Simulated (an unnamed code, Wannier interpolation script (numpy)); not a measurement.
# Strain and the Hall conductivities of LuBi, part 2 of 2

Aim: follow the Hall conductivities of LuBi as the cell is strained.

unnamed code; PBEsol, plane waves, spinors with spin–orbit coupling; Wannier interpolation.

So far. Step 7 (Interpolation on dense meshes): The model follows the run's bands within 1.5 eV of the Fermi energy to 23 meV r.m.s. and 62 meV at worst, inside the 50 and 400 meV that were set as limits. Step 7 (Interpolation on dense meshes): On the meshes from coarse to fine the spin Hall component z:xy at 300 K reads -8, -7 and -6 (hbar/e) S/cm. The value is small.

## Step 8: SCF on spinors, the unnamed code

Level of this step: PBEsol plane-wave DFT on spinors with spin-orbit coupling, PAW potentials (unnamed code).

The cell is changed (axial strain +0.080, counted from the unstrained cell), and the chain is run anew.

The cell differs from the one that the last finished run ended in (a 4.430 → 4.487 Å, b 4.430 → 4.487 Å, c 4.430 → 4.221 Å, α 60.0 → 61.9°, β 60.0 → 61.9°, γ 60.0 → 56.1°).

Contents of input.yaml:

```yaml
crystal:
  lattice:
    - [0.0, 2.98486913, 3.35012435]
    - [2.98486913, 0.0, 3.35012435]
    - [2.98486913, 2.98486913, 0.0]
  atoms:
    - { symbol: Lu, position: [0.5, 0.5, 0.5] }
    - { symbol: Bi, position: [0.0, 0.0, 0.0] }
kpoints:
  mp_grid: { grid: [6, 6, 6] }
  band_path:
    path:
      - [0.0, 0.0, 0.0]
      - [0.0, 0.5, 0.5]
      - [0.25, 0.75, 0.5]
      - [0.0, 0.5, 0.0]
      - [0.0, 0.0, 0.0]
      - [0.5, 0.5, 0.0]
    npoints: 15
scf:
  occupations: { method: fermi_dirac, width: 0.05 }
  n_extra_bands: 20
  max_iter: 120
hamiltonian:
  xc: pbesol
magnetization:
  noncollinear: true
  spin_orbit: true
output:
  write_bands: true
  eigenvalues: true
checkpoint:
  write: ck
```

Started as:

```
$ dft run input.yaml --threads 4 --pin off --max-ram 9216MiB --backend cpu --events-out ev --progress --plain --runs-dir out
```

Numbers of over 12 decimals in the logs are rounded to 6 here.

What it wrote:

```text
[...]
Crystal: 2 atoms, lattice volume = 59.695 Å³
Basis set: ecut = 420 eV, 1183 PW (Γ)
Bands: 60, of which v1, the nominal top of the filled ones, is band 40 counted from 1 (39 counted from 0)
Symmetry: 16 space group operations + 16 with time reversal
[...]
k-points: 30 of 216
Projection manifold: j_resolved (fully-relativistic pseudo-atomic orbitals)
[...]
k-point 0: bands = [... 36 lower, 13.2932, 13.2932, 13.4718, 13.4718, 13.9280, 13.9280, 14.0746, 14.0746, ... 16 higher]
  k-point 1: bands = [... 36 lower, 11.8560, 11.8560, 12.5315, 12.5315, 13.8343, 13.8343, 14.0398, 14.0398, ... 16 higher]
  k-point 2: bands = [... 36 lower, 10.6312, 10.6312, 11.4437, 11.4437, 14.2183, 14.2183, 14.8761, 14.8761, ... 16 higher]
  k-point 29: bands = [... 36 lower, 11.2694, 11.2694, 12.2080, 12.2080, 12.7899, 12.7899, 14.2325, 14.2325, ... 16 higher]
[key lines of the parts left out:]
SCF converged after 10 iterations
Magnetization: |M| = 0.0000 μB,  M = (+0.0000, +0.0000, +0.0000) μB
Free energy (F): -26912.467129 eV
Fermi energy:    12.632783 eV
```

Elapsed: 10 s, on 4 threads of Intel Xeon Platinum 8488C (Sapphire Rapids), shared host; peak memory 0.72 GiB.

Numbers from this step:

```yaml
fermi_energy: 12.63 eV
```

The run, held to time reversal, converged; its Fermi energy lies at 12.63 eV on this program's zero.

## Step 9: The Wannier set

The Wannier step is made anew for this run.

Trial orbitals: Lu 6s, Lu 6p, Lu 5d, Lu 4f, Bi 6s and Bi 6p (40 spinor functions). The windows are counted from the Fermi energy of the run before: outer to 25.9 eV above it, frozen to 3.0 eV.

input.yaml, the sections that differ from step 8:

```yaml
kpoints:
  mp_grid: { grid: [6, 6, 6] }
checkpoint:
  read: ck
output:
  wannier:
    kmesh: [4, 4, 4]
    projections:
      - { species: Lu, l: s, shell: 6 }
      - { species: Lu, l: p, shell: 6 }
      - { species: Lu, l: d, shell: 5 }
      - { species: Lu, l: f, shell: 4 }
      - { species: Bi, l: s, shell: 6 }
      - { species: Bi, l: p, shell: 6 }
    seedname: w
    disentanglement: { window: [0.81, 38.49], frozen_window: [0.81, 15.63] }
# crystal, scf, hamiltonian, magnetization: as in step 8
```

What it wrote:

```text
[...]
Crystal: 2 atoms, lattice volume = 59.695 Å³
Basis set: ecut = 420 eV, 1183 PW (Γ)
Bands: 60, of which v1, the nominal top of the filled ones, is band 40 counted from 1 (39 counted from 0)
Symmetry: 16 space group operations + 16 with time reversal
[...]
k-points: 30 of 216
Projection manifold: j_resolved (fully-relativistic pseudo-atomic orbitals)
[...]
k-point 0: bands = [... 36 lower, 13.2933, 13.2933, 13.4718, 13.4718, 13.9280, 13.9280, 14.0746, 14.0746, ... 16 higher]
  k-point 1: bands = [... 36 lower, 11.8560, 11.8560, 12.5315, 12.5315, 13.8343, 13.8343, 14.0398, 14.0398, ... 16 higher]
  k-point 2: bands = [... 36 lower, 10.6312, 10.6312, 11.4437, 11.4437, 14.2183, 14.2183, 14.8762, 14.8762, ... 16 higher]
  k-point 29: bands = [... 36 lower, 11.2694, 11.2694, 12.2080, 12.2080, 12.7899, 12.7899, 14.2325, 14.2325, ... 16 higher]
[key lines of the parts left out:]
SCF converged after 2 iterations
Magnetization: |M| = 0.0000 μB,  M = (+0.0000, +0.0000, +0.0000) μB
Free energy (F): -26912.467129 eV
Fermi energy:    12.632791 eV
```

Wall time 24 s (4 threads); peak memory 1.1 GiB; 79 s of CPU time.

The run warns that some states missed the solver's threshold; the test on the path below shows whether that reached the model.

The run wrote the overlaps, projections and energies for the next step.

## Step 10: Berry-phase sums

The script again builds its own model from the overlaps and sums it.

Contents of berry.in:

```
seed = w
model = projections
fermi_energy = 12.63278
temperature = 300
threads = 4
electrons = 22
meshes = 20 20 20  40 40 40  60 60 60
reduce_mesh = true
outer_window = 0.81 37.76
frozen_window = 0.81 15.63
subspace_iterations = 15
spread_steps = 150
start = atomic
l_leaves_out = 2  # p shells of the metals
broadening = 0.2
bands_file = bands.tsv
path = 0 0 0  -0 0.5 0.5  0.25 0.75 0.5  0 0.5 0  0 0 0  0.5 0.5 -0
check_window = 1.5
```

Started as:

```
$ python berry.py berry.in
```

What it wrote:

```text
Wannier interpolation of Berry-phase quantities

 bands 96, functions 40, k-points 64 (4 4 4), neighbours 10
 states in the outer window: 68 to 76; frozen: 26 to 34
 subspace: Omega_I = 35.4487 A^2 after 15 iterations; least singular value of the projections 1.49e-01; spread descent 150 steps; share on the trial orbitals 0.9890
 total spread 44.5011 A^2
   n      centre (A)                     spread (A^2)
   1    2.3879    3.5831    4.0205     1.6550
   2    3.0125    2.9408    3.1282     1.0284
   3    2.4133    3.5556    2.5851     1.6778
   4    3.5512    2.4136    4.1196     1.6813
   5    3.6536    3.5542    4.0186     1.6704
   6    2.3189    2.4087    2.6877     1.6696
[...]
sums are averaged over 32 operations of the point group (16 with time reversal)
 Fermi level of the model for 22 electrons at 300 K: 12.7249 eV (+92 meV from the typed one)

 bands on the path within 1.5 eV of the Fermi level: miss against the run's own, r.m.s. 24.4 meV, largest 80 meV (734 levels)
 model ready after 31 s

 anomalous Hall conductivity at the Fermi level (S/cm)
   mesh            T = 0: yz          zx          xy    |  T: yz          zx          xy       seconds   points summed
   20   20   20          0.0         0.0         0.0  |         0.0         0.0         0.0       8.1      8000
   40   40   40          0.0         0.0         0.0  |         0.0         0.0         0.0       6.6      6528
   60   60   60          0.0         0.0         0.0  |         0.0         0.0         0.0      18.0     18432
 mesh 20 20 20: spin Hall z:xy x:yz y:zx    -709.9      44.4      50.6; orbital     605.7    -201.8     -26.9; Nernst   0.000   0.000   0.000
 mesh 40 40 40: spin Hall z:xy x:yz y:zx    -703.1      47.8      52.0; orbital     599.1    -201.6     -26.7; Nernst   0.000   0.000   0.000
 mesh 60 60 60: spin Hall z:xy x:yz y:zx    -703.6      48.0      51.3; orbital     599.4    -202.0     -27.0; Nernst   0.000   0.000   0.000
 largest part removed by the averaging on the shifted mesh 20 20 20 (noise of model and mesh): ahc 3, shc 4, ohc 7

 at the Fermi level, T = 300 K: states below 22.000, density of states 0.322 /eV a cell
[...]
plasma energies xx yy zz (eV):    2.523    2.523    2.436
[...]
spin Hall conductivity ((hbar/e) S/cm); rows current, columns field
   x         0.0        0.0        0.0
             0.0        0.0       48.0
             0.0      -51.3        0.0
   y         0.0        0.0      -48.0
             0.0        0.0        0.0
            51.3        0.0        0.0
   z         0.0     -703.6        0.0
           703.6        0.0        0.0
             0.0        0.0        0.0
 orbital (atom-centred) Hall conductivity ((hbar/e) S/cm); rows current, columns field
   x         0.0        0.0        0.0
             0.0        0.0     -202.0
             0.0       27.0        0.0
   y         0.0        0.0      202.0
             0.0        0.0        0.0
           -27.0        0.0        0.0
   z         0.0      599.4        0.0
          -599.4        0.0        0.0
             0.0        0.0        0.0
[...]
done after 63 s
```

Wall time 64 s (4 threads); peak memory 0.48 GiB; 2.9 min of CPU time.

Counting electrons on the dense mesh moves the Fermi energy by +92 meV from the typed one; the mesh and smearing of the self-consistent run and the miss of the model all enter. All sums of the script use the moved value.

The model follows the run's bands within 1.5 eV of the Fermi energy to 24 meV r.m.s. and 80 meV at worst, inside the 50 and 400 meV that were set as limits.

On the meshes from coarse to fine the spin Hall component z:xy at 300 K reads -710, -703 and -704 (hbar/e) S/cm. The last step changes it by under 1 %, so at the Fermi energy the sum has settled for this model.

## Step 11: Trends

```csv
run,spin Hall conductivity ((hbar/e) S/cm),"miss along the path near the Fermi energy, r.m.s. (eV)",core-minutes
unstrained,-27,0.0248,4.4
volume strain +0.030,-6,0.0229,4.3
axial strain +0.080,-704,0.0244,6.5
```

The runs together, line z:xy. Spin Hall conductivity, z:xy against shift of the Fermi energy, zero at the neutral filling; values in (hbar/e) S/cm:

```csv
shift of the Fermi energy (eV),unstrained,volume strain +0.030,axial strain +0.080
-1.50,507,532,555
-1.35,428,451,443
-1.20,350,373,336
-1.05,269,294,227
-0.95,215,242,152
-0.80,134,167,32.6
-0.65,47.7,98.6,-105
-0.50,-61.9,44.3,-279
-0.35,-0.1,64.1,-429
-0.20,1,33.5,-554
-0.05,-19.1,4.2,-670
0.00,-27.2,-6.3,-704
0.05,-34.8,-15.8,-719
0.20,-59.8,-44.5,-679
0.35,-85.8,-72.9,-662
0.50,-114,-103,-668
0.65,-148,-139,-602
0.80,-195,-190,-522
0.95,-280,-285,-491
1.05,-325,-347,-558
1.20,-440,-446,-610
1.35,-367,-368,-528
1.50,-402,-495,-540
```

The three components z:xy, x:yz and y:zx, in (ħ/e) S/cm:

```csv
run,z:xy,x:yz,y:zx
unstrained,-27,-27,-27
volume strain +0.030,-6,-6,-6
axial strain +0.080,-704,48,51
```

## Step 12: What came out

- spin Hall conductivity z:xy, unstrained: -27 (hbar/e) S/cm
- spin Hall conductivity z:xy, volume strain +0.030: -6 (hbar/e) S/cm
- spin Hall conductivity z:xy, axial strain +0.080: -704 (hbar/e) S/cm

What this shows: The component that moves most, z:xy, spans -704 to -6 (ħ/e) S/cm over the 3 runs whose values stand. Atoms moved with the cell and were not relaxed. Some of the Wannier steps also ran the program's own minimisation, which adds to their cost and isn't used in the sums. Axial strain changes the main axis by the stated share at fixed volume. Only the intrinsic part is computed; wherever there are carriers, scattering adds side-jump and skew parts of either sign. The cell comes from a database of computed structures and need not be a phase that has been made.

[Logs and program files are shortened in this print: banners, set-up blocks, solver, clock and traceback lines can be left out without a mark of their own.]

[Logs are printed without paths, hosts, clocks, repeated set-up lines and the standing remarks that a program may print on its own settings, such as how far it seeks lower states.]

[Hosts, paths, dates, database ids (printed as entryN), source tags and the programs' standing remarks are cut or masked in the printed files.]

[Where a cell is said to come from a database of computed structures, the database is the Materials Project.]

[Lattice constants of own cells that a recipe calls measured were typed without a cited source.]
